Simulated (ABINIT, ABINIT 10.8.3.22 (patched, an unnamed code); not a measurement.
**How the form of the self-energy moves the gap of CsH (Fm-3m)**

How much does the gap of CsH (Fm-3m) depend on the approximation to the self-energy?

Method: LDA and many-body steps on it, plane waves, in ABINIT 10.8.3.22 (patched build).

The database entry behind the starting cell differs from later determinations by our own check (0.1 to 0.3 % short, probably kX units), so it need not match the best structure at ambient conditions.

**1. Starting point**

It takes space group Fm-3m (No. 225, cubic). The conventional cell has a = 6.376 Å, b = 6.376 Å, c = 6.376 Å, α = 90.00°, β = 90.00°, γ = 90.00°. Cs has 6 H at 3.19 Å nearest. H has 6 Cs at 3.19 Å nearest. Farther neighbours are not listed.

As a file:

```cif
data_structure
_symmetry_space_group_name_H-M 'P 1'
_symmetry_Int_Tables_number 1
_cell_length_a 4.5085
_cell_length_b 4.5085
_cell_length_c 4.5085
_cell_angle_alpha 60.000
_cell_angle_beta 60.000
_cell_angle_gamma 60.000
_cell_volume 64.80
loop_
_atom_site_label
_atom_site_type_symbol
_atom_site_fract_x
_atom_site_fract_y
_atom_site_fract_z
_atom_site_occupancy
Cs1 Cs 0.00000 0.00000 0.00000 1
H2 H 0.50000 0.50000 0.50000 1
```

The cell and positions come from the Crystallography Open Database and are kept as given unless a step says otherwise. Spin-orbit coupling is left out unless a step names it.

**2. Empty states on the mesh, 4×4×4 mesh, 120 bands**

This step: ABINIT 10.8.3.22 (patched build); DFT, LDA, plane waves, norm-conserving pseudopotentials.

The sums over transitions need many empty states on a uniform mesh; this step solves for them.

Input file run.abi:

```
acell 3*1.0 Angstrom
rprim 
  -0.000000000000 3.188000000000 3.188000000000
  3.188000000000 -0.000000000000 3.188000000000
  3.188000000000 3.188000000000 -0.000000000000
ntypat 2
znucl 55 1
natom 2
typat 1 2
xred 
  0.000000000000 0.000000000000 0.000000000000
  0.500000000000 0.500000000000 0.500000000000
pp_dirpath "pseudos"
pseudos "Cs.upf, H.upf"
ecut 31
ngkpt 4 4 4
nshiftk 1
shiftk 0 0 0
kptopt 1
chksymbreak 0
iscf -2
irdden 1
istwfk *1
nband 120
nbdbuf 10
tolwfr 1e-09
nstep 60
prtvol 0
indata_prefix "in"
outdata_prefix "out"
tmpdata_prefix "tmp"
```

Command:

```sh
$ abinit run.abi > log
```

Numbers of over 12 decimals in the logs are rounded to 6 here.

Log:

```text
.Version 10.8.3.22 of ABINIT. v10.8.2 released Aug 2026.

 Symmetries : space group Fm -3 m (#225); Bravais cF (face-center cubic)
[... echo of the input left out ...]
== DATASET  1 ==================================================================
-   mpi_nproc: 1, omp_nthreads: -1 (-1 if OMP is not activated)

--- !DatasetInfo
iteration_state: {dtset: 1, }
dimensions: {natom: 2, nkpt: 8, mband: 120, nsppol: 1, nspinor: 1, nspden: 1, mpw: 3647, }
cutoff_energies: {ecut:  31.0, pawecutdg:  -1.0, }
[...]
2.56034    2.56034    2.56034    2.56442    2.56442    2.56442    2.58321    2.58321
   2.58321    2.60111    2.63027    2.63027    2.63515    2.63515    2.63515    2.68165
 prteigrs : prtvol=0 or 1, do not print more k-points.

== END DATASET(S) ==============================================================
================================================================================

 -outvars: echo values of variables after computation  --------
            nband         120
             nkpt           8
          spgroup         225
 [... the other variables as echoed above ...]

 Calculation completed.
```

Elapsed: 1.7 min, on 1 MPI rank of Arm Neoverse V1, shared host; peak memory 0.12 GiB.

This step gave:

- gap: 1.956 eV
- k of the valence top: 0.5, 0, 0
- k of the conduction bottom: 0.5, 0, 0
- least direct gap: 1.956 eV
- k points computed: 8
- lowest point of the top converged band, above the valence top: 68.0336 eV

On this mesh the gap is 1.956 eV.

The density comes from a self-consistent run that is not shown.

**3. Screening, 4×4×4 mesh, 47 bands, screening to 114.3 eV**

The RPA dielectric matrix is built and inverted for each q.

This step: RPA screening on LDA, plane waves, norm-conserving pseudopotentials.

run.abi: that of step 2 with these lines changed.

```diff
@@ -20,10 +20,11 @@
 chksymbreak 0
-iscf -2
-irdden 1
 istwfk *1
-nband 120
-nbdbuf 10
-tolwfr 1e-09
-nstep 60
-prtvol 0
+occopt 1
+irdwfk 1
+optdriver 3
+nband 47
+ecuteps 4.2
+inclvkb 2
+awtr 1
+symchi 1
 indata_prefix "in"
```

Command:

```sh
$ abinit run.abi > log
```

Log:

```text
.Version 10.8.3.22 of ABINIT. v10.8.2 released Aug 2026.

 Symmetries : space group Fm -3 m (#225); Bravais cF (face-center cubic)
[... echo of the input left out ...]
== DATASET  1 ==================================================================
-   mpi_nproc: 1, omp_nthreads: -1 (-1 if OMP is not activated)

--- !DatasetInfo
iteration_state: {dtset: 1, }
dimensions: {natom: 2, nkpt: 8, mband: 47, nsppol: 1, nspinor: 1, nspden: 1, mpw: 3647, }
cutoff_energies: {ecut:  31.0, pawecutdg:  -1.0, }
electrons: {nelect:   1.00000000E+01, charge:   0.00000000E+00, occopt:   1.00000000E+00, tsmear:   1.00000000E-02, }

 SCREENING: Calculation of the susceptibility and dielectric matrices

 Based on a program developped by R.W. Godby, V. Olevano, G. Onida, and L. Reining.
 Incorporated in ABINIT by V. Olevano, G.-M. Rignanese, and M. Torrent.
.Using double precision arithmetic ; gwpc =  8

[... cell and pseudopotentials left out ...]
--------------------------------------------------------------------------------

 ==== K-mesh for the wavefunctions ====
 Number of points in the irreducible wedge :     8
[... list of points left out ...]
 Together with 48 symmetry operations and time-reversal symmetry
 yields    64 points in the full Brillouin Zone.

 ==== Q-mesh for the screening function ====
 Number of points in the irreducible wedge :     8
[... list of points left out ...]
 Together with 48 symmetry operations and time-reversal symmetry
 yields    64 points in the full Brillouin Zone.

 setmesh: FFT mesh size selected  =    30x   30x   30
          total number of points  =        27000

 vcoul_init : cutoff-mode = AUXILIARY_FUNCTION
 q-points for optical limit:   1
     1)      0.000010    0.000020    0.000030

- screening: taking advantage of time-reversal symmetry
- Maximum band index for partially occupied states nbvw = 5
- Remaining bands to be divided among processors   nbcw = 42
- Number of bands treated by each node ~42

 Number of electrons calculated from density =   10.0000; Expected =   10.0000
 average of density, n =  0.022867
 r_s =    2.1856
 omega_plasma =   14.5870 [eV]

 calculating chi0 at frequencies [eV] :
  1    0.000000E+00    0.000000E+00
  2    0.000000E+00    1.458696E+01

--------------------------------------------------------------------------------
  q-point number  1        q = ( 0.000000, 0.000000, 0.000000) [r.l.u.]
--------------------------------------------------------------------------------
[... chi0 elements left out ...]
 For q-point:  0.000010 0.000020 0.000030
  dielectric constant =   3.2420
  dielectric constant without local fields =   3.7581

  Average fulfillment of the sum rule on Im[epsilon] for q-point    1 :     70.43  [%]
[... wings left out ...]
  q-point number  2        q = ( 0.250000, 0.000000, 0.000000) [r.l.u.]
--------------------------------------------------------------------------------
[... chi0 elements left out ...]
  Average fulfillment of the sum rule on Im[epsilon] for q-point    2 :     93.65  [%]

 [... 6 further q-points ...]
```

It took 19 s on 1 MPI rank; peak memory 0.26 GiB.

Numbers from this step:

```yaml
eps_infinity_with_local_fields_on_this_mesh_along_the_program_s_q_direction: 3.242
the_same_without_local_fields: 3.758
plasma_frequency: 14.59 eV
plane_waves_in_the_screening_matrix: 169
```

Local fields lower ε∞ by 14 %.

**4. G0W0, Godby-Needs plasmon pole**

The self-energy is evaluated for the states that the input lists, and the levels follow from it, in one-shot runs by the linearised quasiparticle equation.

This step: G0W0 on LDA, plane waves, norm-conserving pseudopotentials.

run.abi: that of step 3 with these lines changed.

```diff
@@ -23,8 +23,17 @@
 irdwfk 1
-optdriver 3
+optdriver 4
 nband 47
+gwcalctyp 0
+ecutsigx 31
+symsigma 1
+nkptgw 2
+kptgw 
+  0.5000000000 0.0000000000 0.0000000000
+  0.0000000000 0.0000000000 0.0000000000
+bdgw 
+  3 8
+  2 8
 ecuteps 4.2
-inclvkb 2
-awtr 1
-symchi 1
+irdscr 1
+ppmodel 1
 indata_prefix "in"
```

Command:

```sh
$ abinit run.abi > log
```

Log:

```text
.Version 10.8.3.22 of ABINIT. v10.8.2 released Aug 2026.

 Symmetries : space group Fm -3 m (#225); Bravais cF (face-center cubic)
[... echo of the input left out ...]
== DATASET  1 ==================================================================
-   mpi_nproc: 1, omp_nthreads: -1 (-1 if OMP is not activated)

--- !DatasetInfo
iteration_state: {dtset: 1, }
dimensions: {natom: 2, nkpt: 8, mband: 47, nsppol: 1, nspinor: 1, nspden: 1, mpw: 3647, }
cutoff_energies: {ecut:  31.0, pawecutdg:  -1.0, }
electrons: {nelect:   1.00000000E+01, charge:   0.00000000E+00, occopt:   1.00000000E+00, tsmear:   1.00000000E-02, }

 SIGMA: Calculation of the GW corrections

 Based on a program developped by R.W. Godby, V. Olevano, G. Onida, and L. Reining.
 Incorporated in ABINIT by V. Olevano, G.-M. Rignanese, and M. Torrent.
.Using double precision arithmetic ; gwpc =  8

[... cell and pseudopotentials left out ...]
--------------------------------------------------------------------------------

 ==== K-mesh for the wavefunctions ====
 Number of points in the irreducible wedge :     8
[... list of points left out ...]
 Together with 48 symmetry operations and time-reversal symmetry
 yields    64 points in the full Brillouin Zone.

 ==== Q-mesh for screening function ====
 Number of points in the irreducible wedge :     8
[... list of points left out ...]
 Together with 48 symmetry operations and time-reversal symmetry
 yields    64 points in the full Brillouin Zone.

 vcoul_init : cutoff-mode = AUXILIARY_FUNCTION
 q-points for optical limit:   1
     1)      0.000010    0.000020    0.000030
 setmesh: FFT mesh size selected  =    45x   45x   45
          total number of points  =        91125

 Number of electrons calculated from density =   10.0000; Expected =   10.0000
 average of density, n =  0.022867
 r_s =    2.1856
 omega_plasma =   14.5870 [eV]

 === KS Band Gaps ===
  >>>> For spin  1
   Minimum direct gap =   1.9563 [eV], located at k-point      :   0.5000  0.0000  0.0000
   Fundamental gap    =   1.9563 [eV], Top of valence bands at :   0.5000  0.0000  0.0000
                                       Bottom of conduction at :   0.5000  0.0000  0.0000
 SIGMA fundamental parameters:
 PLASMON POLE MODEL  1
 number of plane-waves for SigmaX                 3647
 number of plane-waves for SigmaC and W            169
 number of plane-waves for wavefunctions          3647
 number of bands                                    47
 number of independent spin polarizations            1
 number of spinorial components                      1
 number of k-points in IBZ                           8
 number of q-points in IBZ                           8
 number of symmetry operations                      48
 number of k-points in BZ                           64
 number of q-points in BZ                           64
 number of frequencies for dSigma/dE                 9
 frequency step for dSigma/dE [eV]                0.25
 number of omega for Sigma on real axis              0
 max omega for Sigma on real axis  [eV]           0.00
 zcut for avoiding poles [eV]                     0.10

 EPSILON^-1 parameters (SCR file):
 dimension of the eps^-1 matrix on file            169
 dimension of the eps^-1 matrix used               169
 number of plane-waves for wavefunctions          3647
 number of bands                                    47
 number of q-points in IBZ                           8
 number of frequencies                               2
 number of real frequencies                          1
 number of imag frequencies                          1

 matrix elements of self-energy operator (all in [eV])

 Perturbative Calculation

--- !SelfEnergy_ee
iteration_state: {dtset: 1, }
kpoint     : [   0.500,    0.000,    0.000, ]
spin       : 1
KS_gap     :    1.956
QP_gap     :    4.019
Delta_QP_KS:    2.063
data: !SigmaeeData |
     Band     E0 <VxcDFT>   SigX SigC(E0)      Z dSigC/dE  Sig(E)    E-E0       E
        3  -6.239 -12.949 -17.428   2.583   0.782  -0.278 -14.432  -1.483  -7.723
        4  -6.239 -12.949 -17.428   2.583   0.782  -0.278 -14.432  -1.483  -7.723
        5   1.748 -10.145 -13.340   1.751   0.776  -0.289 -11.265  -1.121   0.627
        6   3.704  -6.808  -2.820  -2.856   0.833  -0.201  -5.866   0.942   4.646
        7   6.327  -8.086  -3.583  -3.018   0.823  -0.216  -6.865   1.221   7.548
        8   6.327  -8.086  -3.583  -3.018   0.823  -0.216  -6.865   1.221   7.548

--- !SelfEnergy_ee
iteration_state: {dtset: 1, }
kpoint     : [   0.000,    0.000,    0.000, ]
spin       : 1
KS_gap     :    6.878
QP_gap     :    9.324
Delta_QP_KS:    2.446
data: !SigmaeeData |
     Band     E0 <VxcDFT>   SigX SigC(E0)      Z dSigC/dE  Sig(E)    E-E0       E
[...]
6   6.764  -8.085  -3.323  -3.207   0.818  -0.223  -6.814   1.271   8.036
        7   6.764  -8.085  -3.323  -3.207   0.818  -0.223  -6.814   1.271   8.036
        8   6.764  -8.085  -3.323  -3.207   0.818  -0.223  -6.814   1.271   8.036

== END DATASET(S) ==============================================================
================================================================================

 -outvars: echo values of variables after computation  --------
           etotal      0.0000000000E+00
            nband          47
             nkpt           8
          spgroup         225
 [... the other variables as echoed above ...]

 Calculation completed.
```

It took 13 s on 1 MPI rank; peak memory 0.28 GiB.

Numbers from this step:

```yaml
g0w0_gap_on_the_points_computed: 4.019 eV
starting_gap_on_the_mesh: 1.956 eV
k_of_the_valence_top: 0.5, 0, 0
k_of_the_conduction_bottom: 0.5, 0, 0
z_at_the_valence_top: 0.776
z_at_the_conduction_bottom: 0.833
least_direct_g0w0_gap_on_the_computed_points: 4.019 eV
```

The gap on the mesh goes from 1.96 eV to 4.02 eV, a correction of +2.06 eV.

**5. G0W0, Hybertsen-Louie plasmon pole**

run.abi: that of step 4 with these lines changed.

```diff
@@ -37,3 +37,3 @@
 irdscr 1
-ppmodel 1
+ppmodel 2
 indata_prefix "in"
```

Command:

```sh
$ abinit run.abi > log
```

Log:

```text
.Version 10.8.3.22 of ABINIT. v10.8.2 released Aug 2026.

 Symmetries : space group Fm -3 m (#225); Bravais cF (face-center cubic)
[... echo of the input left out ...]
== DATASET  1 ==================================================================
-   mpi_nproc: 1, omp_nthreads: -1 (-1 if OMP is not activated)

--- !DatasetInfo
iteration_state: {dtset: 1, }
dimensions: {natom: 2, nkpt: 8, mband: 47, nsppol: 1, nspinor: 1, nspden: 1, mpw: 3647, }
cutoff_energies: {ecut:  31.0, pawecutdg:  -1.0, }
electrons: {nelect:   1.00000000E+01, charge:   0.00000000E+00, occopt:   1.00000000E+00, tsmear:   1.00000000E-02, }

 SIGMA: Calculation of the GW corrections

 Based on a program developped by R.W. Godby, V. Olevano, G. Onida, and L. Reining.
 Incorporated in ABINIT by V. Olevano, G.-M. Rignanese, and M. Torrent.
.Using double precision arithmetic ; gwpc =  8

[... cell and pseudopotentials left out ...]
--------------------------------------------------------------------------------

 ==== K-mesh for the wavefunctions ====
 Number of points in the irreducible wedge :     8
[... list of points left out ...]
 Together with 48 symmetry operations and time-reversal symmetry
 yields    64 points in the full Brillouin Zone.

 ==== Q-mesh for screening function ====
 Number of points in the irreducible wedge :     8
[... list of points left out ...]
 Together with 48 symmetry operations and time-reversal symmetry
 yields    64 points in the full Brillouin Zone.

 vcoul_init : cutoff-mode = AUXILIARY_FUNCTION
 q-points for optical limit:   1
     1)      0.000010    0.000020    0.000030
 setmesh: FFT mesh size selected  =    45x   45x   45
          total number of points  =        91125

 Number of electrons calculated from density =   10.0000; Expected =   10.0000
[...]
number of omega for Sigma on real axis              0
 max omega for Sigma on real axis  [eV]           0.00
 zcut for avoiding poles [eV]                     0.10

 EPSILON^-1 parameters (SCR file):
 dimension of the eps^-1 matrix on file            169
 dimension of the eps^-1 matrix used               169
 number of plane-waves for wavefunctions          3647
 number of bands                                    47
 number of q-points in IBZ                           8
 number of frequencies                               2
 number of real frequencies                          1
 number of imag frequencies                          1

 matrix elements of self-energy operator (all in [eV])

 Perturbative Calculation

--- !SelfEnergy_ee
iteration_state: {dtset: 1, }
kpoint     : [   0.500,    0.000,    0.000, ]
spin       : 1
KS_gap     :    1.956
QP_gap     :    4.160
Delta_QP_KS:    2.204
data: !SigmaeeData |
     Band     E0 <VxcDFT>   SigX SigC(E0)      Z dSigC/dE  Sig(E)    E-E0       E
        3  -6.239 -12.949 -17.428   2.373   0.830  -0.205 -14.697  -1.748  -7.988
        4  -6.239 -12.949 -17.428   2.373   0.830  -0.205 -14.697  -1.748  -7.988
        5   1.748 -10.145 -13.340   1.531   0.811  -0.233 -11.494  -1.350   0.398
[...]
--- !SelfEnergy_ee
iteration_state: {dtset: 1, }
kpoint     : [   0.000,    0.000,    0.000, ]
spin       : 1
KS_gap     :    6.878
QP_gap     :    9.551
Delta_QP_KS:    2.673
data: !SigmaeeData |
     Band     E0 <VxcDFT>   SigX SigC(E0)      Z dSigC/dE  Sig(E)    E-E0       E
[...]
7   6.764  -8.085  -3.323  -3.295   0.850  -0.176  -6.838   1.247   8.011
        8   6.764  -8.085  -3.323  -3.295   0.850  -0.176  -6.838   1.247   8.011

== END DATASET(S) ==============================================================
================================================================================

 -outvars: echo values of variables after computation  --------
           etotal      0.0000000000E+00
            nband          47
             nkpt           8
          spgroup         225
 [... the other variables as echoed above ...]

 Calculation completed.
```

Elapsed: 13 s, on 1 MPI rank; peak memory 0.28 GiB.

This step gave:

```
G0W0 gap on the points computed              : 4.16 eV
starting gap on the mesh                     : 1.956 eV
k of the valence top                         : 0.5, 0, 0
k of the conduction bottom                   : 0.5, 0, 0
Z at the valence top                         : 0.811
Z at the conduction bottom                   : 0.859
least direct G0W0 gap on the computed points : 4.16 eV
```

Against G0W0 in ABINIT (4×4×4 mesh, 47 bands, screening to 114.3 eV, Godby-Needs plasmon pole), the gap moves by +0.141 eV.

**6. G0W0, Engel-Farid plasmon pole**

run.abi: that of step 5 with these lines changed.

```diff
@@ -37,3 +37,3 @@
 irdscr 1
-ppmodel 2
+ppmodel 4
 indata_prefix "in"
```

Command:

```sh
$ abinit run.abi > log
```

Log:

```text
.Version 10.8.3.22 of ABINIT. v10.8.2 released Aug 2026.

 Symmetries : space group Fm -3 m (#225); Bravais cF (face-center cubic)
[... echo of the input left out ...]
== DATASET  1 ==================================================================
-   mpi_nproc: 1, omp_nthreads: -1 (-1 if OMP is not activated)

--- !DatasetInfo
iteration_state: {dtset: 1, }
dimensions: {natom: 2, nkpt: 8, mband: 47, nsppol: 1, nspinor: 1, nspden: 1, mpw: 3647, }
cutoff_energies: {ecut:  31.0, pawecutdg:  -1.0, }
[...]
Band     E0 <VxcDFT>   SigX SigC(E0)      Z dSigC/dE  Sig(E)    E-E0       E
[...]
7   6.764  -8.085  -3.323  -3.270   0.823  -0.215  -6.857   1.228   7.992
        8   6.764  -8.085  -3.323  -3.270   0.823  -0.215  -6.857   1.228   7.992

== END DATASET(S) ==============================================================
================================================================================

 -outvars: echo values of variables after computation  --------
           etotal      0.0000000000E+00
            nband          47
             nkpt           8
          spgroup         225
 [... the other variables as echoed above ...]

 Calculation completed.
```

The job ended after 6.9 s (1 MPI rank; peak memory 0.28 GiB).

Numbers from this step:

```
G0W0 gap on the points computed              : 3.969 eV
starting gap on the mesh                     : 1.956 eV
k of the valence top                         : 0.5, 0, 0
k of the conduction bottom                   : 0.5, 0, 0
least direct G0W0 gap on the computed points : 3.969 eV
```

Against G0W0 in ABINIT (4×4×4 mesh, 47 bands, screening to 114.3 eV, Godby-Needs plasmon pole), the gap moves by −0.050 eV.

(Continued in part 2 of 2.)

[Paths, hosts, dates, memory and timing lines, banners, echoed tables and standing remarks are left out of the program output.]

[Logs are printed without paths, hosts, clocks, repeated set-up lines and the standing remarks that a program may print on its own settings, such as how far it seeks lower states.]

[Runs of the session that timed out or met a known fault of the program may be left out.]

[Hosts, paths, dates, database ids (printed as entryN), source tags and the programs' standing remarks are cut or masked in the printed files.]

[G0W0 gaps are taken among the corrected bands and points alone; a level outside them can change the order at an edge.]

[Where the unnamed code stands beside ABINIT at settings called matched, ABINIT's density can come from a denser mesh and the files from another edition; pairs whose starting gaps differed by over 0.03 eV were left out, so agreement reads better than it is.]
